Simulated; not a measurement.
**C_i (4-fold void) in SiC (P6_3mc), charge −1**

Wanted: the geometry of C_i (4-fold void) at charge −1 in SiC (P6_3mc), and the states that it brings. We take a cell of 108 host atoms with 1 C put in.

Program: an electronic-structure code. Level of theory: plane-wave PAW DFT, r2SCAN; relaxation and single points of a defect supercell at fixed charge in a uniform background. Results are calculated unless marked as measured.

## 1. The starting structure

The cell holds 109 atoms: 54 Si and 55 C. Its edges and angles: a = 9.236 Å, b = 9.236 Å, c = 15.108 Å, α = 90.0°, β = 90.0°, γ = 120.0°. It derives from SiC (space group P6_3mc). Nearest the centre at fractional (0.667, 0.667, 0.125): C109 at 0.00 Å, Si100 at 1.89 Å, Si88 at 1.89 Å, Si52 at 1.89 Å, Si102 at 1.89 Å, C108 at 2.18 Å, C96 at 2.18 Å, C60 at 2.18 Å. The cell carries charge −1.

Known beforehand: the electronic dielectric constant, (7.09, 7.09, 7.35), and the static one, (10.43, 10.43, 10.95), computed on the host (DFPT, PBEsol, on the r2SCAN cell), and a cell off the functional's own equilibrium shifts the ionic part.

The cell's shortest repeat is 9.2 Å.

Spin is on, and the cell's moment is fixed at 1 μB.

## 2. Geometry, r2SCAN

Each atom starts 0.05 Å or so off its site in a random direction: a symmetric start keeps its symmetry, and would miss off-centre moves and Jahn–Teller distortions. Forces are taken at one point at (¼, ¼, ¼). The cell holds 1 electron more than the neutral one, with a uniform background that keeps it neutral on the whole. The electron count is odd, so at least one spin is unpaired; this run locks the moment at 1 μB.

qm1_M1.relax/input.yaml

```yaml
crystal:
  lattice:
    - [9.23599493, 0.0, 0.0]
    - [-4.61799746, 7.99860624, 0.0]
    - [0.0, 0.0, 15.1078644]
  atoms:
    - { symbol: Si, position: [0.11111111, 0.22222222, 0.8329854] }
    - { symbol: Si, position: [0.22222222, 0.11111111, 0.3329854] }
[... 1 atom line left out ...]
    - { symbol: Si, position: [0.11111111, 0.22222222, 0.16650102] }
[... 1 atom line left out ...]
    - { symbol: Si, position: [0.0, 0.0, 0.99972248] }
[... 3 atom lines left out ...]
    - { symbol: C, position: [0.22222222, 0.11111111, 0.20799668] }
[... 1 atom line left out ...]
    - { symbol: C, position: [0.11111111, 0.22222222, 0.04152848] }
[... 1 atom line left out ...]
    - { symbol: Si, position: [0.22222222, 0.44444444, 0.3329854] }
[... 1 atom line left out ...]
    - { symbol: Si, position: [0.11111111, 0.55555556, 0.16650102] }
[... 5 atom lines left out ...]
    - { symbol: C, position: [0.22222222, 0.44444444, 0.20799668] }
[... 1 atom line left out ...]
    - { symbol: C, position: [0.11111111, 0.55555556, 0.04152848] }
[... 3 atom lines left out ...]
    - { symbol: Si, position: [0.11111111, 0.88888889, 0.16650102] }
[... 1 atom line left out ...]
    - { symbol: Si, position: [0.0, 0.66666667, 0.99972248] }
[... 3 atom lines left out ...]
    - { symbol: C, position: [0.22222222, 0.77777778, 0.20799668] }
[... 1 atom line left out ...]
    - { symbol: C, position: [0.11111111, 0.88888889, 0.04152848] }
[... 3 atom lines left out ...]
    - { symbol: Si, position: [0.44444444, 0.22222222, 0.16650102] }
[... 7 atom lines left out ...]
    - { symbol: C, position: [0.44444444, 0.22222222, 0.04152848] }
    - { symbol: Si, position: [0.44444444, 0.55555556, 0.8329854] }
    - { symbol: Si, position: [0.55555556, 0.44444444, 0.3329854] }
[... 1 atom line left out ...]
    - { symbol: Si, position: [0.44444444, 0.55555556, 0.16650102] }
[... 1 atom line left out ...]
    - { symbol: Si, position: [0.33333333, 0.33333333, 0.99972248] }
[... 3 atom lines left out ...]
    - { symbol: C, position: [0.55555556, 0.44444444, 0.20799668] }
[... 1 atom line left out ...]
    - { symbol: C, position: [0.44444444, 0.55555556, 0.04152848] }
[... 1 atom line left out ...]
    - { symbol: Si, position: [0.55555556, 0.77777778, 0.3329854] }
[... 1 atom line left out ...]
    - { symbol: Si, position: [0.44444444, 0.88888889, 0.16650102] }
[... 1 atom line left out ...]
    - { symbol: Si, position: [0.33333333, 0.66666667, 0.99972248] }
[... 3 atom lines left out ...]
    - { symbol: C, position: [0.55555556, 0.77777778, 0.20799668] }
[... 1 atom line left out ...]
    - { symbol: C, position: [0.44444444, 0.88888889, 0.04152848] }
[... 1 atom line left out ...]
    - { symbol: Si, position: [0.88888889, 0.11111111, 0.3329854] }
[... 1 atom line left out ...]
    - { symbol: Si, position: [0.77777778, 0.22222222, 0.16650102] }
[... 1 atom line left out ...]
    - { symbol: Si, position: [0.66666667, 0.0, 0.99972248] }
[... 3 atom lines left out ...]
    - { symbol: C, position: [0.88888889, 0.11111111, 0.20799668] }
[... 1 atom line left out ...]
    - { symbol: C, position: [0.77777778, 0.22222222, 0.04152848] }
    - { symbol: Si, position: [0.77777778, 0.55555556, 0.8329854] }
    - { symbol: Si, position: [0.88888889, 0.44444444, 0.3329854] }
[... 1 atom line left out ...]
    - { symbol: Si, position: [0.77777778, 0.55555556, 0.16650102] }
[... 1 atom line left out ...]
    - { symbol: Si, position: [0.66666667, 0.33333333, 0.99972248] }
[... 3 atom lines left out ...]
    - { symbol: C, position: [0.88888889, 0.44444444, 0.20799668] }
[... 1 atom line left out ...]
    - { symbol: C, position: [0.77777778, 0.55555556, 0.04152848] }
    - { symbol: Si, position: [0.77777778, 0.88888889, 0.8329854] }
    - { symbol: Si, position: [0.88888889, 0.77777778, 0.3329854] }
[... 1 atom line left out ...]
    - { symbol: Si, position: [0.77777778, 0.88888889, 0.16650102] }
[... 1 atom line left out ...]
    - { symbol: Si, position: [0.66666667, 0.66666667, 0.99972248] }
    - { symbol: C, position: [0.66666667, 0.66666667, 0.87436694] }
    - { symbol: C, position: [0.66666667, 0.66666667, 0.37436694] }
[... 1 atom line left out ...]
    - { symbol: C, position: [0.88888889, 0.77777778, 0.20799668] }
[... 1 atom line left out ...]
    - { symbol: C, position: [0.77777778, 0.88888889, 0.04152848] }
    - { symbol: C, position: [0.666667, 0.666667, 0.124613] }
  host:
    repeats: [3, 3, 1]
    atoms:
      - { symbol: Si, position: [0.33333333, 0.66666667, 0.8329854] }
      - { symbol: Si, position: [0.66666667, 0.33333333, 0.3329854] }
      # ... 10 more atoms of the perfect host
total_charge: -1
basis:
  ecutwfc: 500
  xc_grid: 2
hamiltonian:
  xc: r2scan
  pseudopotentials: { kind: paw, paw: { folder: soft_1 } }
kpoints:
  mp_grid: { grid: [1, 1, 1], shift: [0.25, 0.25, 0.25] }
magnetization:
  spin_polarized: true
  initial_magnetization: 1
  spin_locking: { lock_magnetization: hard }
scf:
  occupations: { method: fixed }
  max_iter: 100
output:
  forces: true
  charged_corrections:
    epsilon: [7.09, 7.09, 7.35]
    static_epsilon: [10.43, 10.43, 10.95]
    defect_position: [0.666667, 0.666667, 0.124613]
relax:
  f_tol: 0.02
  max_steps: 80
  random_displacement: { amplitude: 0.05, seed: 19 }
checkpoint:
  write: "../qm1_M1.relax.run"
  compress: false
  write_wavefunctions: true
  write_every: 100000
```

Launch:

```console
$ dft run input.yaml --threads 4 --pin off --max-ram 15073MiB --backend cpu --events-out ev --progress --plain --runs-dir out
```

Numbers of over 12 decimals in the logs are rounded to 6 here.

What it wrote:

```text
[... repeated set-up lines and file paths are left out, and long positions are rounded to six places ...]
Warning: This run holds its total moment fixed (magnetization.spin_locking.lock_magnetization: hard) and mixes its density by anderson or broyden (scf.mixing.algorithm, typed or taken by auto). [...]
Engine: dft, aarch64-unknown-linux-gnu
Pseudopotentials: kind: paw
Pseudopotential: Si, paw, valence charge 4, recommended cutoff 500 eV (meta_gga), soft_1/Si.paw
Pseudopotential: C, paw, valence charge 4, recommended cutoff 500 eV (meta_gga), soft_1/C.paw
Functional definition: r2SCAN
  parameter k0 = 0.174
  parameter k1 = 0.065
  parameter a1 = 4.9479
  exchange = r2scan_x(k0 = k0, k1 = k1, a1 = a1)
  correlation = r2scan_c
Crystal: 109 atoms, lattice volume = 1116.095 Å³
Basis set: ecut = 500 eV, 28399 PW (Γ), exchange–correlation on 144×144×240 points (8 copies of the dense FFT grid, shifted against one another)
Bands: 328, of which v1, the nominal top of the filled ones, is band 219 counted from 1 (218 counted from 0)
Symmetry: 1 space group operations
k-points: 1
Non-local potential: Si, projectors of the file, l = 0: 2, l = 1: 2, l = 2: 1
Non-local potential: C, projectors of the file, l = 0: 2, l = 1: 2, l = 2: 1
PAW form: soft (Blöchl's): semilocal exchange-correlation on the pseudo side does not see the compensation charge
PAW frozen core: Si, regenerated for the run's functional (the file was generated under x = pbe(κ = 0.804, μ = 0.219515), c = pbe(β = 0.066725))
PAW frozen core: C, regenerated for the run's functional (the file was generated under x = pbe(κ = 0.804, μ = 0.219515), c = pbe(β = 0.066725))
PAW one-centre angular grid: Si, 302 points (default); XC on 160 Gauss nodes
PAW one-centre angular grid: C, 302 points (default); XC on 219 of its mesh's 2255 points in the sphere
Initial density: superposition of atomic densities (chi_scale 0.1, normalization cell)
Starting moments: Σ|m| = 1 μB on 109 of 109 sites
Initial wavefunctions: pseudopotential atomic-orbital guess
Functional: x = r2scan, c = r2scan; τ floored in thin density (d = 2e-4 eV/Å³)
SCF iter   1: F=—  HF=-48432.718432 eV  |F-HF|=—  |Δ(HF+E_count)|=         —  Δρ=7.21e-2 (↑7.21e-2 ↓7.14e-2)  dr2=2.87e2  dr2_τ=7.54e0  dr2_m=1.76e-1  M=1.000 μB ∫|m|=1.015 μB  β_m=1.20  ethr=3.10e-3  ⟨swp⟩=5.0  Hψ=2248  notcnv=0  defer=212
preconditioner: auto → Resta (q_TF=auto, 2.334 Å⁻¹)  ε∞=3.9  [insulator: Δε(μ)=0.132 eV  Ē_g=13.733 eV  n_scr=244 (ndim 8)  ℏωp=23.2 eV  f_vac=0.000  ε∞_Penn≈3.9]
spin=Collinear: Resta preconditioning applied to the charge; magnetization (m = ρ↑ − ρ↓) channel mixes plain (no charge-response kernel on spin).
SCF iter   2: F=—  HF=-48377.013829 eV  |F-HF|=—  |Δ(HF+E_count)|=    5.57e1  Δρ=4.19e-2 (↑4.17e-2 ↓4.19e-2)  dr2=9.38e1  dr2_τ=3.81e-1  dr2_m=4.67e-3  M=1.000 μB ∫|m|=1.296 μB  β_m=1.20  ethr=3.10e-3  ⟨swp⟩=3.5  Hψ=1128  notcnv=0  defer=214  κ⁻¹=1.0e0(r=1)
SCF iter   3: F=—  HF=-48360.202031 eV  |F-HF|=—  |Δ(HF+E_count)|=    1.68e1  Δρ=1.61e-2 (↑1.60e-2 ↓1.61e-2)  dr2=1.01e1  dr2_τ=3.97e-2  dr2_m=2.69e-2  M=1.000 μB ∫|m|=1.651 μB  β_m=1.20  ethr=3.10e-3  ⟨swp⟩=3.0  Hψ=1021  notcnv=0  defer=212  κ⁻¹=6.5e-2(r=2)
SCF iter   4: F=—  HF=-48360.786257 eV  |F-HF|=—  |Δ(HF+E_count)|=   5.84e-1  Δρ=1.16e-2 (↑1.14e-2 ↓1.16e-2)  dr2=3.73e0  dr2_τ=3.30e-2  dr2_m=3.10e-2  M=1.000 μB ∫|m|=2.087 μB  β_m=1.20  ethr=2.31e-3  ⟨swp⟩=3.0  Hψ=573  notcnv=0  defer=214  κ⁻¹=3.8e-2(r=3)
SCF iter   5: F=—  HF=-48361.241639 eV  |F-HF|=—  |Δ(HF+E_count)|=   4.55e-1  Δρ=7.77e-3 (↑7.69e-3 ↓7.77e-3)  dr2=1.66e0  dr2_τ=8.40e-3  dr2_m=5.45e-3  M=1.000 μB ∫|m|=2.396 μB  β_m=1.20  ethr=8.53e-4  ⟨swp⟩=3.0  Hψ=1007  notcnv=0  defer=215  κ⁻¹=2.4e-3(r=4)
SCF iter   6: F=—  HF=-48361.437538 eV  |F-HF|=—  |Δ(HF+E_count)|=   1.96e-1  Δρ=1.81e-3 (↑1.81e-3 ↓1.76e-3)  dr2=7.41e-2  dr2_τ=1.43e-3  dr2_m=1.06e-2  M=1.000 μB ∫|m|=2.544 μB  β_m=1.20  ethr=3.81e-4  ⟨swp⟩=3.0  Hψ=899  notcnv=0  defer=215  κ⁻¹=4.2e-4(r=5)
SCF iter   7: F=—  HF=-48361.492018 eV  |F-HF|=—  |Δ(HF+E_count)|=   5.45e-2  Δρ=8.56e-4 (↑7.53e-4 ↓8.56e-4)  dr2=2.44e-2  dr2_τ=1.81e-4  dr2_m=1.34e-3  M=1.000 μB ∫|m|=2.437 μB  β_m=1.20  ethr=1.69e-5  ⟨swp⟩=3.0  Hψ=1117  notcnv=0  defer=215  κ⁻¹=1.1e-4(r=6)
SCF iter   8: F=—  HF=-48361.497363 eV  |F-HF|=—  |Δ(HF+E_count)|=   5.34e-3  Δρ=4.27e-4 (↑4.21e-4 ↓4.27e-4)  dr2=5.30e-3  dr2_τ=3.69e-5  dr2_m=6.79e-5  M=1.000 μB ∫|m|=2.398 μB  β_m=1.20  ethr=5.58e-6  ⟨swp⟩=4.0  Hψ=902  notcnv=0  defer=215  κ⁻¹=1.7e-5(r=7)
SCF iter   9: F=—  HF=-48361.498536 eV  |F-HF|=—  |Δ(HF+E_count)|=   1.17e-3  Δρ=2.23e-4 (↑2.23e-4 ↓2.17e-4)  dr2=1.59e-3  dr2_τ=9.93e-6  dr2_m=7.33e-5  M=1.000 μB ∫|m|=2.392 μB  β_m=1.20  ethr=1.21e-6  ⟨swp⟩=2.5  Hψ=997  notcnv=0  defer=215  κ⁻¹=3.0e-6(r=8)
SCF iter  10: F=—  HF=-48361.499167 eV  |F-HF|=—  |Δ(HF+E_count)|=   6.31e-4  Δρ=1.10e-4 (↑1.10e-4 ↓1.01e-4)  dr2=2.93e-4  dr2_τ=1.91e-6  dr2_m=9.75e-6  M=1.000 μB ∫|m|=2.393 μB  β_m=1.20  ethr=3.65e-7  ⟨swp⟩=2.5  Hψ=998  notcnv=0  defer=215  κ⁻¹=1.6e-6(r=8)
[...]
relax step  19: F+E_penalty+E_count = -48369.01441212 eV  Δ(F+E_penalty+E_count) = -8.525e-5 eV  max|allowed force component| = 8.463e-3 eV/Å  Δτ_max = 0.0023 Å  (7 SCF iters, accepted)
NSCF: frozen V_eff on 1 k-points
the band table was solved once a step of the walk had ended and its energy, with any forces and stress, was formed, with the checks that follow a solve (3382 applications of the Hamiltonian). They found nothing against the state; [...]
iter 1 solved again at ethr=2.98e-12 eV; its pass at ethr=3.10e-3 eV (dr2=1.30e-8 eV) is discarded
SCF iter   1: F=—  HF=-48369.014412 eV  |F-HF|=—  |Δ(HF+E_count)|=         —  Δρ=6.69e-7 (↑6.69e-7 ↓6.15e-7)  dr2=1.30e-8  dr2_τ=8.13e-11  dr2_m=3.29e-10  M=1.000 μB ∫|m|=1.166 μB  β_m=1.20  ethr=2.98e-12  ⟨swp⟩=1.0  Hψ=1826  notcnv=0
SCF iter   2: F=-48369.014412 eV  HF=-48369.014412 eV  |F-HF|=2.09e-9  |Δ(HF+E_count)|=   2.80e-9  Δρ=4.61e-7 (↑4.61e-7 ↓4.54e-7)  dr2=6.72e-9  dr2_τ=3.69e-11  dr2_m=9.70e-12  M=1.000 μB ∫|m|=1.166 μB  ethr=2.98e-12  ⟨swp⟩=3.0  Hψ=1430  notcnv=0
SCF 20 converged in 2 iterations: F = -48369.014412 eV  dr2 = 6.72e-9
NSCF: frozen V_eff on 1 k-points
the band table was solved once a step of the walk had ended and its energy, with any forces and stress, was formed, with the checks that follow a solve (2144 applications of the Hamiltonian). They found nothing against the state; [...]
SCF converged after 2 iterations
Stability not checked: this state was not tested for a lower state beside it, because the mixer in use, unlike msr1, does not test its closes by its own steps (another_mixer; see scf.mixing.algorithm and scf.lower_state_search)
Magnetization: 1.0000 μB (219.0000 up, 218.0000 down)
Absolute magnetization: 1.1693 μB (∫|ρ↑−ρ↓|, with the PAW one-centre terms)
Spin contamination: 0.0083 ħ² per cell (⟨S²⟩ above its minimum at these occupations)
Per-site moments (μB) at R_I (Å): [(0.000128927, 0.769008), (0.000170657, 0.777261), (1.766373794685837e-5, 0.776083), [... 106 left out ...]
Free energy (F): -48369.014412 eV
Harris-Foulkes:  -48369.014412 eV  (|F-HF|=2.09e-9)
Internal energy: -48369.014412 eV  (E = F + TS)
E sigma→0 (E₀):  -48369.014412 eV
Fermi energy:    11.335897 (↑ 11.335897, ↓ 11.288122) eV
--- Per-component energies (eV) ---
  E_band       = 1411.578467
  E_kinetic    = 7343.745875
  E_local      = -5271.269642  (includes V_loc(G=0)·N_el)
  E_nonlocal   = 2411.461493
  E_hartree    = 1797.773880
  E_xc         = -5543.704757
  E_vxc        = -6453.266484  (∫ρ·V_xc dr)
  E_paw        = -33578.681294  (= ΣΔE_a)
  E_vpaw       = -515.455195  (= ΣTr[D̂ρ^β])
  E_aug_tail   = 0.000804  (compensation charges beyond the density's cutoff)
  E_vtau       = 300.813759  (kinetic-family band-sum trace: ∫τ·v_τ [+ j·A + Jᵃ·Aᵃ] dr)
  E_ewald      = -15522.850820
  E_core_change = -5.489951  (= ΣΔE_core)
  E_smearing   = -0.000000  (= −TS)
  E_closure    = 0.000000  (closes the sum)
  E_deformation_potential = -18.190943  (in the stress; not in F)
  Σ components = -48369.014412   (vs F -48369.014412, Δ=0.00e0)
--- Forces (eV/Å), atoms counted from 1 ---
  atom   1  Si     0.00002350     0.00012354    -0.00136988
  atom   2  Si    -0.00036789    -0.00062656     0.00006704
  [... 49 atoms left out ...]
  atom  52  Si    -0.00280720     0.00681966     0.00819762
  [... 7 atoms left out ...]
  atom  60  C     -0.00049599    -0.00043362     0.00384221
  [... 9 atoms left out ...]
  atom  70  C     -0.00100934    -0.00680651     0.00186346
  [... 17 atoms left out ...]
  atom  88  Si    -0.00032439     0.00171578     0.00336606
  [... 7 atoms left out ...]
  atom  96  C     -0.00007253    -0.00019150     0.00060588
  [... 3 atoms left out ...]
  atom 100  Si     0.00733252     0.00279217    -0.00101250
  [... 1 atom left out ...]
  atom 102  Si     0.00007576     0.00384769     0.00013225
  [... 3 atoms left out ...]
  atom 106  C     -0.00001677    -0.00164973    -0.00045273
  [... 1 atom left out ...]
  atom 108  C     -0.00099225     0.00030736     0.00002740
  atom 109  C     -0.00014124    -0.00616853    -0.00372771
  max |Σ_I F_I| component: 2.81e-2 eV/Å
--- Charged-cell corrections in eV (Makov–Payne, q = -1.000 e, ε = [10.430, 10.430, 10.950]) ---
  F (periodic)     = -48369.014412  (uncorrected; the corrections below are reported, never added to it)
  E_corr1          = +0.166523  (monopole, q²α_M/2ε̄L, of the cell on which ε is isotropic)
  F Makov-Payne    = -48368.847889  (F + E_corr1; no measured alignment; for a localised charge, not one spread in a band: unchecked)
  no potential alignment in this run, which stands beside a crystal: run the host's input off dft write-host-input, and read the two finished runs by dft place-levels (neither reads a slab, a wire or a sheet, whose cell leaves a vacuum)
--- Band table (eV) ---
  k-point 0 ↑: bands = ["-6.6394", "-6.3540", "-6.0619", "-5.9526", [... 320 left out ...] "18.2010", "18.2375", "18.2561", "18.2958"]
  k-point 0 ↓: bands = ["-6.5017", "-6.2738", "-6.0314", "-5.9500", [... 320 left out ...] "18.2106", "18.2447", "18.2625", "18.3017"]
--- Relaxed structure (19 steps of the walk, 16 accepted, 0 SCFs on fresh bases) ---
  F+E_penalty+E_count = -48369.01441212 eV   max|allowed force component| = 8.463e-3 eV/Å
  atoms:
    - { symbol: Si, position: [0.110740, 0.218652, 0.830833] }
    - { symbol: Si, position: [0.221680, 0.111880, 0.332042] }
    [... 49 atoms left out ...]
    - { symbol: Si, position: [0.424189, 0.511911, 0.154259] }
    [... 7 atoms left out ...]
    - { symbol: C, position: [0.435045, 0.536669, 0.030716] }
    [... 9 atoms left out ...]
    - { symbol: C, position: [0.578918, 0.836492, 0.226396] }
    [... 17 atoms left out ...]
    - { symbol: Si, position: [0.775327, 0.556904, 0.166667] }
    [... 7 atoms left out ...]
    - { symbol: C, position: [0.776906, 0.554711, 0.041500] }
    [... 3 atoms left out ...]
    - { symbol: Si, position: [0.780701, 0.890097, 0.165143] }
    [... 1 atom left out ...]
    - { symbol: Si, position: [0.665108, 0.665689, 1.000639] }
    [... 3 atoms left out ...]
    - { symbol: C, position: [0.892777, 0.779895, 0.209113] }
    [... 1 atom left out ...]
    - { symbol: C, position: [0.783652, 0.893455, 0.037274] }
    - { symbol: C, position: [0.570932, 0.713718, 0.166551] }
```

Elapsed: 20 min, on 4 threads of Arm Neoverse V2, shared host; peak memory 5.3 GiB; 81 min of CPU time.

Relaxation path:

```tsv
step	energy less that of the first step (eV)	largest force component (eV/Å)
1	0.0000	3.0648
2	-3.6495	2.0678
3	-5.6080	2.2844
4	-5.9816	1.6656
5	-6.3765	1.2833
6	-6.6105	0.9070
7	-6.7768	0.4596
8	-6.9671	0.8911
9	-7.1520	0.8691
10	-7.3193	0.6192
11	-7.3982	0.6257
12	-6.9698	3.2827
13	-7.5023	0.3629
14	-7.4990	0.3483
15	-7.5135	0.0974
16	-7.5131	0.0686
17	-7.5145	0.0447
18	-7.5148	0.0371
19	-7.5148	0.0085
```

Relaxation steps 12, 14, 16 were tried and not accepted.

The atoms that moved most (Å, from the sites as typed, ahead of the random displacement, the mean shift of all atoms taken out):

```tsv
atom	dx	dy	dz	length
C109	-1.096	0.374	0.634	1.321
C70	-0.050	0.468	0.278	0.546
Si52	0.020	-0.351	-0.185	0.397
C60	0.005	-0.153	-0.163	0.224
Si62	-0.027	0.098	0.124	0.160
Si54	0.026	-0.100	-0.100	0.144
C80	-0.009	0.095	0.085	0.127
C58	0.033	-0.111	-0.003	0.116
```

The largest force component ends at 0.0085 eV/Å, within the tolerance of 0.02 eV/Å. The energy fell by 7.51 eV, counted from the randomly displaced start.

Neighbours of C109 at the end:

```tsv
atom	distance (Å)
C70	1.423
Si52	1.679
Si100	1.803
Si64	2.484
C60	2.531
C58	2.605
C108	2.677
Si62	2.749
Si102	2.761
C106	2.794
```

Among the bonds that opened: C70–Si52 1.88 to 2.82 Å.

Among the atoms that came to bonding distance: C70–C109 1.42 Å (from 2.18).

(Continued in part 2 of 2.)

[Logs are printed without paths, hosts, clocks, repeated set-up lines and the standing remarks that a program may print on its own settings, such as how far it seeks lower states.]

[Hosts, paths, dates, database ids (printed as entryN), source tags and the programs' standing remarks are cut or masked in the printed files.]

[A defect's name tells the site on which it was built; relaxed atoms can leave that site.]

[For some hosts the program warned that the k-mesh of the response run may be too coarse for force constants and the static dielectric constant; such warnings are not shown here.]
